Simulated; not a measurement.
Entries from a set of simulations; values are calculated unless marked as measured.

**TiC (Fm-3m): thermal expansion from first principles**

Symmetry: Fm-3m, No. 225, cubic system. Conventional cell: a = 4.333 Å, b = 4.333 Å, c = 4.333 Å, α = 90.00°, β = 90.00°, γ = 90.00°. Nearest to Ti lie 6 C at 2.17 Å. C has 6 Ti at 2.17 Å nearest. Farther neighbours are not listed.

```xyz
2
Lattice="0.0000 2.1665 2.1665 2.1665 0.0000 2.1665 2.1665 2.1665 0.0000" Properties=species:S:1:pos:R:3 pbc="T T T"
Ti    0.0000    0.0000    0.0000
C     2.1665    2.1665    2.1665
```

| Item | Value |
| --- | --- |
| method | DFT PBE, scalar-relativistic, plane waves, PAW |
| program | unnamed code |
| settings of one run | cutoff 487.2 eV, 16×16×16 k-mesh, Methfessel-Paxton occupations, smearing width 0.2 eV, highest temperature 1200 K, menu sort level, 4×4×4 q-mesh |
| cost | 4 runs, 14 min in all on 8 threads of Intel Xeon at 2.70GHz, shared host (the runs of this entry) |
| notes | The database entry behind the starting cell differs from later determinations by our own check (0.1 to 0.3 % short, probably kX units). The program’s warnings: thermal expansion settings. |
| settings of these figures | PBE, 487.2 eV, k 16×16×16, q 4×4×4 |
| volume expansion coefficient at 298 K | 19.35 1e-6/K |
| C_P at 298 K | 17.63 J/mol-atom/K |
| entropy at 298 K | 13.02 J/mol-atom/K |
| isothermal bulk modulus at 298 K | 240.1 GPa |
| Grüneisen parameter at 298 K | 1.646 |
| volume at 298 K | 10.28 Å³/atom |
| principal linear expansion coefficients at 298 K | 6.45, 6.45, 6.45 1e-6/K |

Near room temperature TiC expands by 19.4 × 10⁻⁶/K in volume by PBE, with C_P = 17.6 J/(mol K) per mole of atoms and B_T = 240 GPa. C_P at room temperature is 71 % of the classical 3R an atom, so the stiffest modes are still partly frozen out. In this metal the study includes the electrons' free energy, which adds a term that grows with temperature, so the heat capacities need not level off at 3R.

[Logs are printed without paths, hosts, clocks, repeated set-up lines and the standing remarks that a program may print on its own settings, such as how far it seeks lower states.]

[Hosts, paths, dates, database ids (printed as entryN), source tags and the programs' standing remarks are cut or masked in the printed files.]

[A step with changed settings may run another functional than the one named; its input shows which.]
